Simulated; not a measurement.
**AlN (P6_3mc): Ca_Al-Bi_N, q = +1**

Aim: the structure, spin and electronic states of Ca_Al-Bi_N in AlN (P6_3mc) with charge +1. The model is a cell of 72 host atoms with 1 Al and 1 N taken out and 1 Ca and 1 Bi put in.

Calculated with an electronic-structure code; plane-wave PAW DFT, r2SCAN; relaxation and single points of a defect supercell at fixed charge in a uniform background.

## (1) Set-up

The cell holds 72 atoms: 35 Al, 35 N, 1 Bi and 1 Ca. Cell: a = 9.320 Å, b = 9.320 Å, c = 9.956 Å, α = 90.0°, β = 90.0°, γ = 120.0°. It derives from AlN (space group P6_3mc). Nearest the centre at fractional (0.333, 0.500, 0.470): Ca34 at 0.94 Å, Bi11 at 0.94 Å, Al9 at 2.37 Å, N40 at 2.37 Å, Al2 at 2.39 Å, N43 at 2.39 Å, N35 at 2.39 Å, Al10 at 2.39 Å. The cell carries charge +1.

Structure file:

```xyz
72
Lattice="9.3196 0.0000 0.0000 -4.6598 8.0710 0.0000 0.0000 0.0000 9.9565" Properties=species:S:1:pos:R:3 pbc="T T T"
Al    1.5533    0.8968    2.4852
Al    0.0000    1.7936    4.9743
N     1.5533    0.8968    4.3848
N     0.0000    1.7936    1.8957
Al    1.5533    0.8968    7.4634
Al    0.0000    1.7936    9.9525
N     1.5533    0.8968    9.3631
N     0.0000    1.7936    6.8739
Al    0.0000    3.5871    2.4852
Al   -1.5533    4.4839    4.9743
Bi    0.0000    3.5871    4.3848
N    -1.5533    4.4839    1.8957
Al    0.0000    3.5871    7.4634
Al   -1.5533    4.4839    9.9525
N     0.0000    3.5871    9.3631
N    -1.5533    4.4839    6.8739
Al   -1.5533    6.2774    2.4852
Al   -3.1065    7.1742    4.9743
N    -1.5533    6.2774    4.3848
N    -3.1065    7.1742    1.8957
Al   -1.5533    6.2774    7.4634
Al   -3.1065    7.1742    9.9525
N    -1.5533    6.2774    9.3631
N    -3.1065    7.1742    6.8739
Al    4.6598    0.8968    2.4852
Al    3.1065    1.7936    4.9743
N     4.6598    0.8968    4.3848
N     3.1065    1.7936    1.8957
Al    4.6598    0.8968    7.4634
Al    3.1065    1.7936    9.9525
N     4.6598    0.8968    9.3631
N     3.1065    1.7936    6.8739
Al    3.1065    3.5871    2.4852
Ca    1.5533    4.4839    4.9743
N     3.1065    3.5871    4.3848
N     1.5533    4.4839    1.8957
Al    3.1065    3.5871    7.4634
Al    1.5533    4.4839    9.9525
N     3.1065    3.5871    9.3631
N     1.5533    4.4839    6.8739
Al    1.5533    6.2774    2.4852
Al    0.0000    7.1742    4.9743
N     1.5533    6.2774    4.3848
N     0.0000    7.1742    1.8957
Al    1.5533    6.2774    7.4634
Al    0.0000    7.1742    9.9525
N     1.5533    6.2774    9.3631
N     0.0000    7.1742    6.8739
Al    7.7663    0.8968    2.4852
Al    6.2130    1.7936    4.9743
N     7.7663    0.8968    4.3848
N     6.2130    1.7936    1.8957
Al    7.7663    0.8968    7.4634
Al    6.2130    1.7936    9.9525
N     7.7663    0.8968    9.3631
N     6.2130    1.7936    6.8739
Al    6.2130    3.5871    2.4852
Al    4.6598    4.4839    4.9743
N     6.2130    3.5871    4.3848
N     4.6598    4.4839    1.8957
Al    6.2130    3.5871    7.4634
Al    4.6598    4.4839    9.9525
N     6.2130    3.5871    9.3631
N     4.6598    4.4839    6.8739
Al    4.6598    6.2774    2.4852
Al    3.1065    7.1742    4.9743
N     4.6598    6.2774    4.3848
N     3.1065    7.1742    1.8957
Al    4.6598    6.2774    7.4634
Al    3.1065    7.1742    9.9525
N     4.6598    6.2774    9.3631
N     3.1065    7.1742    6.8739
```

Screening for the image-charge correction: ε∞ = (4.49, 4.49, 4.72), ε0 = (8.15, 8.15, 9.65), computed on the host (DFPT, PBEsol, on the r2SCAN cell), and a cell off the functional's own equilibrium shifts the ionic part.

The cell's shortest repeat is 9.3 Å.

## (2) Relaxation, r2SCAN

Random displacements of about 0.05 Å break the site symmetry at the start, so that the relaxation can reach a distorted minimum if there is one. Forces are taken at one point at (¼, ¼, ¼). The cell holds 1 electron fewer than the neutral one, with a uniform background that keeps it neutral on the whole.

qp1.relax/input.yaml

```yaml
crystal:
  lattice:
    - [3.10652185, 3.0e-08, 0.0]
    - [-1.55326095, 2.69032682, 0.0]
    - [0.0, 0.0, 4.97823886]
  atoms:
    - { symbol: Al, position: [0.66666667, 0.33333333, 0.49920333] }
    - { symbol: Al, position: [0.33333333, 0.66666667, 0.99920333] }
    - { symbol: "N", position: [0.66666667, 0.33333333, 0.88079667] }
    - { symbol: "N", position: [0.33333333, 0.66666667, 0.38079667] }
  supercell: [3, 3, 2]
  defects:
    - { substitution: { at: 33, symbol: Ca } }
    - { substitution: { at: 10, symbol: Bi } }
total_charge: 1
basis:
  ecutwfc: 500
  xc_grid: 2
hamiltonian:
  xc: r2scan
  pseudopotentials: { kind: paw, paw: { folder: soft_1 } }
kpoints:
  mp_grid: { grid: [1, 1, 1], shift: [0.25, 0.25, 0.25] }
scf:
  occupations: { method: fixed }
  max_iter: 60
output:
  forces: true
  charged_corrections:
    epsilon: [4.49, 4.49, 4.72]
    static_epsilon: [8.15, 8.15, 9.65]
    defect_position: [0.333333, 0.5, 0.47]
relax:
  f_tol: 0.02
  max_steps: 80
  random_displacement: { amplitude: 0.05, seed: 9306 }
checkpoint:
  write: "../qp1.relax.run"
  compress: false
  write_wavefunctions: true
  write_every: 100000
```

Started as:

```console
$ dft run input.yaml --threads 4 --pin off --max-ram 7536MiB --backend cpu --events-out ev --progress --plain --runs-dir out
```

Numbers of over 12 decimals in the logs are rounded to 6 here.

The program printed:

```text
[... repeated set-up lines and file paths are left out, and long positions are rounded to six places ...]
Engine: dft, aarch64-unknown-linux-gnu
Pseudopotentials: kind: paw
Pseudopotential: Al, paw, valence charge 3, recommended cutoff 500 eV (meta_gga), soft_1/Al.paw
Pseudopotential: N, paw, valence charge 5, recommended cutoff 500 eV (meta_gga), soft_1/N.paw
Pseudopotential: Bi, paw, valence charge 15, recommended cutoff 500 eV (meta_gga), soft_1/Bi.paw
Pseudopotential: Ca, paw, valence charge 10, recommended cutoff 500 eV (meta_gga), soft_1/Ca.paw
Functional definition: r2SCAN
  parameter k0 = 0.174
  parameter k1 = 0.065
  parameter a1 = 4.9479
  exchange = r2scan_x(k0 = k0, k1 = k1, a1 = a1)
  correlation = r2scan_c
Crystal: 72 atoms, lattice volume = 748.907 Å³
Basis set: ecut = 500 eV, 18913 PW (Γ), exchange–correlation on 144×144×150 points (8 copies of the dense FFT grid, shifted against one another)
Bands: 224, of which v1, the nominal top of the filled ones, is band 152 counted from 1 (151 counted from 0)
Symmetry: 1 space group operations
k-points: 1
Non-local potential: Al, projectors of the file, l = 0: 2, l = 1: 2, l = 2: 1
Non-local potential: N, projectors of the file, l = 0: 2, l = 1: 2, l = 2: 1
Non-local potential: Bi, projectors of the file, l = 0: 2, l = 1: 2, l = 2: 2, l = 3: 1
Non-local potential: Ca, projectors of the file, l = 0: 3, l = 1: 2, l = 2: 2
PAW form: soft (Blöchl's): semilocal exchange-correlation on the pseudo side does not see the compensation charge
PAW frozen core: Al, regenerated for the run's functional (the file was generated under x = pbe(κ = 0.804, μ = 0.219515), c = pbe(β = 0.066725))
PAW frozen core: N, regenerated for the run's functional (the file was generated under x = pbe(κ = 0.804, μ = 0.219515), c = pbe(β = 0.066725))
PAW frozen core: Bi, regenerated for the run's functional (the file was generated under x = pbe(κ = 0.804, μ = 0.219515), c = pbe(β = 0.066725))
PAW frozen core: Ca, regenerated for the run's functional (the file was generated under x = pbe(κ = 0.804, μ = 0.219515), c = pbe(β = 0.066725))
PAW one-centre angular grid: Al, 302 points (default); XC on 160 Gauss nodes
PAW one-centre angular grid: N, 302 points (default); XC on 160 Gauss nodes
PAW one-centre angular grid: Bi, 590 points (default); XC on 160 Gauss nodes
PAW one-centre angular grid: Ca, 302 points (default); XC on 160 Gauss nodes
Initial density: superposition of atomic densities (chi_scale 0.1, normalization cell, long waves kept (reshape's long-wave potential 0.62 eV rms))
Initial wavefunctions: pseudopotential atomic-orbital guess
Functional: x = r2scan, c = r2scan; τ floored in thin density (d = 2e-4 eV/Å³)
SCF iter   1: F=—  HF=-46755.245672 eV  |F-HF|=—  |Δ(HF+E_count)|=         —  Δρ=1.34e-1  dr2=2.31e2  dr2_τ=1.90e1  ethr=3.10e-3  ⟨swp⟩=8.0  Hψ=1120  notcnv=0  defer=70
preconditioner: auto → Resta (q_TF=auto, 2.348 Å⁻¹)  ε∞=3.4  [insulator: Δε(μ)=0.125 eV  Ē_g=14.818 eV  n_scr=162 (ndim 8)  ℏωp=22.9 eV  f_vac=0.000  ε∞_Penn≈3.4]
SCF iter   2: F=—  HF=-46703.493245 eV  |F-HF|=—  |Δ(HF+E_count)|=    5.18e1  Δρ=5.05e-2  dr2=1.76e1  dr2_τ=3.81e0  ethr=3.10e-3  ⟨swp⟩=12.0  Hψ=658  notcnv=0  defer=70
SCF iter   3: F=—  HF=-46705.847957 eV  |F-HF|=—  |Δ(HF+E_count)|=    2.35e0  Δρ=2.72e-2  dr2=3.48e0  dr2_τ=3.54e-1  ethr=3.10e-3  ⟨swp⟩=4.0  Hψ=355  notcnv=0  defer=69
SCF iter   4: F=—  HF=-46706.280901 eV  |F-HF|=—  |Δ(HF+E_count)|=   4.33e-1  Δρ=8.85e-3  dr2=6.55e-1  dr2_τ=1.12e-1  ethr=1.15e-3  ⟨swp⟩=3.0  Hψ=360  notcnv=0  defer=70
SCF iter   5: F=—  HF=-46706.242247 eV  |F-HF|=—  |Δ(HF+E_count)|=   3.87e-2  Δρ=2.38e-3  dr2=4.45e-2  dr2_τ=7.70e-3  ethr=2.15e-4  ⟨swp⟩=5.0  Hψ=306  notcnv=0  defer=70
SCF iter   6: F=—  HF=-46706.239496 eV  |F-HF|=—  |Δ(HF+E_count)|=   2.75e-3  Δρ=8.44e-4  dr2=4.27e-3  dr2_τ=6.08e-4  ethr=1.46e-5  ⟨swp⟩=4.0  Hψ=348  notcnv=0  defer=70
SCF iter   7: F=—  HF=-46706.239681 eV  |F-HF|=—  |Δ(HF+E_count)|=   1.86e-4  Δρ=2.99e-4  dr2=5.96e-4  dr2_τ=9.33e-5  ethr=1.41e-6  ⟨swp⟩=2.0  Hψ=338  notcnv=0  defer=70
SCF iter   8: F=—  HF=-46706.239732 eV  |F-HF|=—  |Δ(HF+E_count)|=   5.11e-5  Δρ=7.63e-5  dr2=4.39e-5  dr2_τ=5.79e-6  ethr=1.96e-7  ⟨swp⟩=2.0  Hψ=333  notcnv=0  defer=70
SCF iter   9: F=-46706.239734 eV  HF=-46706.239737 eV  |F-HF|=2.55e-6  |Δ(HF+E_count)|=   4.61e-6  Δρ=2.77e-5  dr2=5.12e-6  dr2_τ=8.72e-7  ethr=3.29e-9  ⟨swp⟩=5.0  Hψ=646  notcnv=0
SCF 1 converged in 9 iterations: F = -46706.239734 eV  dr2 = 5.12e-6
  greatest PAW one-centre occupation: 0.995 electrons in one spin orbital (limit 2), on the Ca atom at site 33 (counted from 0), in its partial waves of l = 0
relax step   1: F+E_penalty+E_count = -46706.23973435 eV  Δ(F+E_penalty+E_count) = +0.000e0 eV  max|allowed force component| = 2.361e1 eV/Å  Δτ_max = 0.0000 Å  (9 SCF iters, dr2 threshold 1.00e-5 eV, accepted)
[... the SCF cycles and remarks between the steps are left out from here to the last step ...]
relax step   2: F+E_penalty+E_count = -46719.81518234 eV  Δ(F+E_penalty+E_count) = -1.358e1 eV  max|allowed force component| = 1.140e1 eV/Å  Δτ_max = 0.1950 Å  (6 SCF iters, dr2 threshold 1.00e-4 eV, accepted)
relax step   3: F+E_penalty+E_count = -46727.12032259 eV  Δ(F+E_penalty+E_count) = -7.305e0 eV  max|allowed force component| = 4.949e0 eV/Å  Δτ_max = 0.1947 Å  (6 SCF iters, dr2 threshold 1.00e-4 eV, accepted)
relax step   4: F+E_penalty+E_count = -46730.18731859 eV  Δ(F+E_penalty+E_count) = -3.067e0 eV  max|allowed force component| = 1.982e0 eV/Å  Δτ_max = 0.1948 Å  (6 SCF iters, dr2 threshold 1.00e-4 eV, accepted)
relax step   5: F+E_penalty+E_count = -46730.88681620 eV  Δ(F+E_penalty+E_count) = -6.995e-1 eV  max|allowed force component| = 9.061e-1 eV/Å  Δτ_max = 0.2000 Å  (6 SCF iters, dr2 threshold 1.00e-4 eV, accepted)
relax step   6: F+E_penalty+E_count = -46731.01588335 eV  Δ(F+E_penalty+E_count) = -1.291e-1 eV  max|allowed force component| = 1.295e0 eV/Å  Δτ_max = 0.1781 Å  (6 SCF iters, dr2 threshold 1.00e-4 eV, accepted)
relax step   7: F+E_penalty+E_count = -46731.12920248 eV  Δ(F+E_penalty+E_count) = -1.133e-1 eV  max|allowed force component| = 4.804e-1 eV/Å  Δτ_max = 0.2000 Å  (6 SCF iters, dr2 threshold 1.00e-4 eV, accepted)
relax step   8: F+E_penalty+E_count = -46731.20060606 eV  Δ(F+E_penalty+E_count) = -7.140e-2 eV  max|allowed force component| = 2.741e-1 eV/Å  Δτ_max = 0.0539 Å  (5 SCF iters, dr2 threshold 3.17e-5 eV, accepted)
relax step   9: F+E_penalty+E_count = -46731.24393519 eV  Δ(F+E_penalty+E_count) = -4.333e-2 eV  max|allowed force component| = 2.169e-1 eV/Å  Δτ_max = 0.0813 Å  (6 SCF iters, dr2 threshold 1.03e-5 eV, accepted)
relax step  10: F+E_penalty+E_count = -46731.33730386 eV  Δ(F+E_penalty+E_count) = -9.337e-2 eV  max|allowed force component| = 2.577e-1 eV/Å  Δτ_max = 0.1951 Å  (7 SCF iters, dr2 threshold 1.53e-5 eV, accepted)
relax step  11: F+E_penalty+E_count = -46731.46951464 eV  Δ(F+E_penalty+E_count) = -1.322e-1 eV  max|allowed force component| = 4.482e-1 eV/Å  Δτ_max = 0.1946 Å  (6 SCF iters, dr2 threshold 4.16e-5 eV, accepted)
relax step  12: F+E_penalty+E_count = -46731.57691976 eV  Δ(F+E_penalty+E_count) = -1.074e-1 eV  max|allowed force component| = 3.531e-1 eV/Å  Δτ_max = 0.1931 Å  (6 SCF iters, dr2 threshold 1.00e-4 eV, accepted)
relax step  13: F+E_penalty+E_count = -46731.61965496 eV  Δ(F+E_penalty+E_count) = -4.274e-2 eV  max|allowed force component| = 3.245e-1 eV/Å  Δτ_max = 0.1661 Å  (6 SCF iters, dr2 threshold 7.74e-5 eV, accepted)
relax step  14: F+E_penalty+E_count = -46731.64390620 eV  Δ(F+E_penalty+E_count) = -2.425e-2 eV  max|allowed force component| = 2.448e-1 eV/Å  Δτ_max = 0.0371 Å  (5 SCF iters, dr2 threshold 6.53e-5 eV, accepted)
relax step  15: F+E_penalty+E_count = -46731.65160788 eV  Δ(F+E_penalty+E_count) = -7.702e-3 eV  max|allowed force component| = 1.587e-1 eV/Å  Δτ_max = 0.0324 Å  (5 SCF iters, dr2 threshold 3.41e-5 eV, accepted)
relax step  16: F+E_penalty+E_count = -46731.65580913 eV  Δ(F+E_penalty+E_count) = -4.201e-3 eV  max|allowed force component| = 4.491e-2 eV/Å  Δτ_max = 0.0168 Å  (5 SCF iters, dr2 threshold 1.06e-5 eV, accepted)
relax step  17: F+E_penalty+E_count = -46731.65640261 eV  Δ(F+E_penalty+E_count) = -5.935e-4 eV  max|allowed force component| = 2.246e-2 eV/Å  Δτ_max = 0.0070 Å  (6 SCF iters, accepted)
SCF iter   1: F=—  HF=-46731.657044 eV  |F-HF|=—  |Δ(HF+E_count)|=         —  Δρ=2.18e-4  dr2=5.41e-4  dr2_τ=8.89e-4  ethr=2.23e-6  ⟨swp⟩=5.0  Hψ=431  notcnv=0  defer=70
SCF iter   2: F=—  HF=-46731.657130 eV  |F-HF|=—  |Δ(HF+E_count)|=   8.53e-5  Δρ=9.14e-5  dr2=6.20e-5  dr2_τ=6.03e-6  ethr=1.78e-7  ⟨swp⟩=2.0  Hψ=384  notcnv=0  defer=70
SCF iter   3: F=—  HF=-46731.656573 eV  |F-HF|=—  |Δ(HF+E_count)|=   5.57e-4  Δρ=3.91e-5  dr2=1.14e-5  dr2_τ=1.10e-6  ethr=2.04e-8  ⟨swp⟩=2.0  Hψ=303  notcnv=0  defer=67
SCF iter   4: F=—  HF=-46731.656573 eV  |F-HF|=—  |Δ(HF+E_count)|=   3.15e-7  Δρ=1.03e-5  dr2=5.54e-7  dr2_τ=8.74e-8  ethr=3.74e-9  ⟨swp⟩=2.0  Hψ=306  notcnv=0  defer=67
SCF iter   5: F=-46731.656573 eV  HF=-46731.656573 eV  |F-HF|=7.95e-9  |Δ(HF+E_count)|=   1.83e-7  Δρ=2.86e-6  dr2=4.41e-8  dr2_τ=5.88e-9  ethr=3.29e-11  ⟨swp⟩=4.0  Hψ=678  notcnv=0
SCF 18 converged in 5 iterations: F = -46731.656573 eV  dr2 = 4.41e-8
relax step  18: F+E_penalty+E_count = -46731.65657294 eV  Δ(F+E_penalty+E_count) = -1.703e-4 eV  max|allowed force component| = 6.774e-3 eV/Å  Δτ_max = 0.0035 Å  (5 SCF iters, accepted)
NSCF: frozen V_eff on 1 k-points
the band table was solved once a step of the walk had ended and its energy, with any forces and stress, was formed, with the checks that follow a solve (1205 applications of the Hamiltonian). They found nothing against the state; [...]
iter 1 solved again at ethr=1.45e-11 eV; its pass at ethr=3.10e-3 eV (dr2=4.40e-8 eV) is discarded
SCF iter   1: F=—  HF=-46731.656573 eV  |F-HF|=—  |Δ(HF+E_count)|=         —  Δρ=2.86e-6  dr2=4.41e-8  dr2_τ=5.88e-9  ethr=1.45e-11  ⟨swp⟩=1.0  Hψ=623  notcnv=0
SCF iter   2: F=-46731.656573 eV  HF=-46731.656573 eV  |F-HF|=8.80e-9  |Δ(HF+E_count)|=   1.08e-8  Δρ=1.53e-6  dr2=1.19e-8  dr2_τ=9.57e-10  ethr=1.45e-11  ⟨swp⟩=3.0  Hψ=531  notcnv=0
SCF 19 converged in 2 iterations: F = -46731.656573 eV  dr2 = 1.19e-8
NSCF: frozen V_eff on 1 k-points
the band table was solved once a step of the walk had ended and its energy, with any forces and stress, was formed, with the checks that follow a solve (779 applications of the Hamiltonian). They found nothing against the state; [...]
SCF converged after 2 iterations
Free energy (F): -46731.656573 eV
Harris-Foulkes:  -46731.656573 eV  (|F-HF|=8.80e-9)
Internal energy: -46731.656573 eV  (E = F + TS)
E sigma→0 (E₀):  -46731.656573 eV
Fermi energy:    9.170022 eV
--- Per-component energies (eV) ---
  E_band       = 320.373546
  E_kinetic    = 6068.198693
  E_local      = -9522.533521  (includes V_loc(G=0)·N_el)
  E_nonlocal   = 2031.172433
  E_hartree    = 3601.066493
  E_xc         = -3644.437846
  E_vxc        = -4455.348754  (∫ρ·V_xc dr)
  E_paw        = -32740.097792  (= ΣΔE_a)
  E_vpaw       = -1243.055919  (= ΣTr[D̂ρ^β])
  E_aug_tail   = 0.000348  (compensation charges beyond the density's cutoff)
  E_vtau       = 239.806920  (kinetic-family band-sum trace: ∫τ·v_τ [+ j·A + Jᵃ·Aᵃ] dr)
  E_ewald      = -12522.541525
  E_core_change = -2.483855  (= ΣΔE_core)
  E_smearing   = -0.000000  (= −TS)
  E_closure    = -0.000000  (closes the sum)
  E_deformation_potential = 18.028976  (in the stress; not in F)
  Σ components = -46731.656573   (vs F -46731.656573, Δ=0.00e0)
--- Forces (eV/Å), atoms counted from 1 ---
  atom   1  Al    -0.00123559    -0.00042390     0.00153698
  atom   2  Al    -0.00659088     0.00437505    -0.00551505
  [... 6 atoms left out ...]
  atom   9  Al    -0.00082381    -0.00246391    -0.00467907
  atom  10  Al    -0.00680021    -0.00627259     0.00443762
  atom  11  Bi    -0.00428874    -0.00510036     0.00112600
  [... 1 atom left out ...]
  atom  13  Al     0.00057067     0.00029570    -0.00016214
  [... 20 atoms left out ...]
  atom  34  Ca     0.00517930     0.00155105    -0.00111721
  atom  35  N     -0.00202486     0.00088934    -0.00100223
  atom  36  N      0.00335033     0.00117061    -0.00578729
  [... 3 atoms left out ...]
  atom  40  N     -0.00141632    -0.00075151     0.00528463
  [... 2 atoms left out ...]
  atom  43  N      0.00187350     0.00065834     0.00162973
  [... 29 atoms left out ...]
  max |Σ_I F_I| component: 2.12e-2 eV/Å
--- Charged-cell corrections in eV (Makov–Payne, q = +1.000 e, ε = [8.150, 8.150, 9.650]) ---
  F (periodic)     = -46731.656573  (uncorrected; the corrections below are reported, never added to it)
  E_corr1          = +0.262777  (monopole, q²α_M/2ε̄L, of the cell on which ε is isotropic)
  F Makov-Payne    = -46731.393795  (F + E_corr1; no measured alignment; for a localised charge, not one spread in a band: unchecked)
  no potential alignment in this run, which stands beside a crystal: run the host's input off dft write-host-input, and read the two finished runs by dft place-levels (neither reads a slab, a wire or a sheet, whose cell leaves a vacuum)
--- Band table (eV) ---
  k-point 0: bands = ["-31.5794", "-13.7640", "-13.7327", "-13.5909", [... 216 left out ...] "18.4357", "18.4676", "18.5957", "18.6461"]
--- Relaxed structure (18 steps of the walk, 18 accepted, 0 SCFs on fresh bases) ---
  F+E_penalty+E_count = -46731.65657294 eV   max|allowed force component| = 6.774e-3 eV/Å
  atoms:
    - { symbol: Al, position: [0.217481, 0.107396, 0.248851] }
    - { symbol: Al, position: [0.103176, 0.194224, 0.517503] }
    [... 6 atoms left out ...]
    - { symbol: Al, position: [0.230849, 0.444645, 0.164346] }
    - { symbol: Al, position: [0.105767, 0.578252, 0.521385] }
    - { symbol: Bi, position: [0.286583, 0.468736, 0.415521] }
    [... 1 atom left out ...]
    - { symbol: Al, position: [0.214725, 0.440062, 0.759028] }
    [... 20 atoms left out ...]
    - { symbol: Ca, position: [0.570196, 0.633464, 0.563831] }
    - { symbol: N, position: [0.544829, 0.433816, 0.426478] }
    - { symbol: N, position: [0.463475, 0.566186, 0.161187] }
    [... 3 atoms left out ...]
    - { symbol: N, position: [0.443566, 0.557510, 0.757196] }
    [... 2 atoms left out ...]
    - { symbol: N, position: [0.578429, 0.819728, 0.425267] }
    [... 29 atoms left out ...]
```

Elapsed: 3.9 min, on 4 threads of Arm Neoverse V1, shared host; peak memory 1.7 GiB.

Relaxation path:

```
step  energy less that of the first step (eV)  largest force component (eV/Å)
   1                                   0.0000                         23.6074
   2                                 -13.5754                         11.4006
   3                                 -20.8806                          4.9490
   4                                 -23.9476                          1.9820
   5                                 -24.6471                          0.9061
   6                                 -24.7761                          1.2954
   7                                 -24.8895                          0.4804
   8                                 -24.9609                          0.2741
   9                                 -25.0042                          0.2169
  10                                 -25.0976                          0.2577
  11                                 -25.2298                          0.4482
  12                                 -25.3372                          0.3531
  13                                 -25.3799                          0.3245
  14                                 -25.4042                          0.2448
  15                                 -25.4119                          0.1587
  16                                 -25.4161                          0.0449
  17                                 -25.4167                          0.0225
  18                                 -25.4168                          0.0068
```

The atoms that moved most (Å, from the sites as typed, ahead of the random displacement, the mean shift of all atoms taken out):

| atom | dx | dy | dz | length |
| --- | --- | --- | --- | --- |
| Ca34 | 0.810 | 0.623 | 0.639 | 1.205 |
| Al9 | 0.080 | -0.004 | -0.850 | 0.854 |
| N40 | -0.016 | 0.010 | 0.664 | 0.664 |
| Bi11 | 0.488 | 0.191 | -0.249 | 0.579 |
| N43 | 0.019 | 0.333 | -0.152 | 0.366 |
| N36 | 0.129 | 0.080 | -0.292 | 0.329 |
| Al38 | 0.071 | 0.045 | -0.310 | 0.321 |
| Al10 | -0.155 | 0.178 | 0.216 | 0.320 |

The largest force component ends at 0.0068 eV/Å, within the tolerance of 0.02 eV/Å. The energy fell by 25.42 eV, counted from the randomly displaced start.

The atoms nearest to the centre after the run:

```
atom  distance (Å)
Bi11         0.665
Ca34         2.132
 N35         2.381
 Al2         2.614
Al10         2.615
 N43         2.736
 N40         2.995
Al13         3.033
```

[end of part 1 of 2]

[Logs are printed without paths, hosts, clocks, repeated set-up lines and the standing remarks that a program may print on its own settings, such as how far it seeks lower states.]

[Hosts, paths, dates, database ids (printed as entryN), source tags and the programs' standing remarks are cut or masked in the printed files.]

[A defect's name tells the site on which it was built; relaxed atoms can leave that site.]

[For some hosts the program warned that the k-mesh of the response run may be too coarse for force constants and the static dielectric constant; such warnings are not shown here.]
